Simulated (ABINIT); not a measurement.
An input for ABINIT 10.8.3 (PbI2 (P-3m1)):

```
acell 3*1.0 Angstrom
rprim 
  4.554999999978 0.000000000005 0.000000000000
  -2.277499999993 3.944745714217 0.000000000000
  0.000000000000 0.000000000000 6.977000000000
ntypat 2
znucl 82 53
natom 3
typat 1 2 2
xred 
  0.000000000000 0.000000000000 0.000000000000
  0.333333333333 0.666666666667 0.265000000000
  0.666666666667 0.333333333333 0.735000000000
pp_dirpath "pseudos"
pseudos "Pb.upf, I.upf"
ecut 34
ngkpt 3 3 2
nshiftk 1
shiftk 0 0 0
kptopt 1
chksymbreak 0
istwfk *1
occopt 1
irdwfk 1
optdriver 4
nband 108
gwcalctyp 28
ecutsigx 34
symsigma 0
nkptgw 6
kptgw 
  0.0000000000 0.0000000000 0.0000000000
  0.3333333333 0.0000000000 0.0000000000
  0.3333333333 0.3333333333 0.0000000000
  0.0000000000 0.0000000000 0.5000000000
  0.3333333333 0.0000000000 0.5000000000
  0.3333333333 0.3333333333 0.5000000000
bdgw 
  30 42
  30 42
  30 42
  30 42
  30 42
  30 42
ecuteps 3.2
irdscr 1
ppmodel 1
irdqps 1
rhoqpmix 0.3
indata_prefix "in"
outdata_prefix "out"
tmpdata_prefix "tmp"
```

```sh
OMP_NUM_THREADS=1 mpirun -n 4 abinit run.abi > log
```

**Question.** How long will it take on 4 MPI ranks of Intel Xeon Platinum 8259CL at 2.50GHz (Skylake/Cascade Lake), shared host, and how much memory?

It took 2.2 min; on shared hardware allow 67 s to 4.5 min. Peak host memory was 1.8 GiB.

[Paths, hosts, dates, memory and timing lines, banners, echoed tables and standing remarks are left out of the program output.]

[Logs are printed without paths, hosts, clocks, repeated set-up lines and the standing remarks that a program may print on its own settings, such as how far it seeks lower states.]

[Runs of the session that timed out or met a known fault of the program may be left out.]

[Hosts, paths, dates, database ids (printed as entryN), source tags and the programs' standing remarks are cut or masked in the printed files.]

[G0W0 gaps are taken among the corrected bands and points alone; a level outside them can change the order at an edge.]

[Where the unnamed code stands beside ABINIT at settings called matched, ABINIT's density can come from a denser mesh and the files from another edition; pairs whose starting gaps differed by over 0.03 eV were left out, so agreement reads better than it is.]
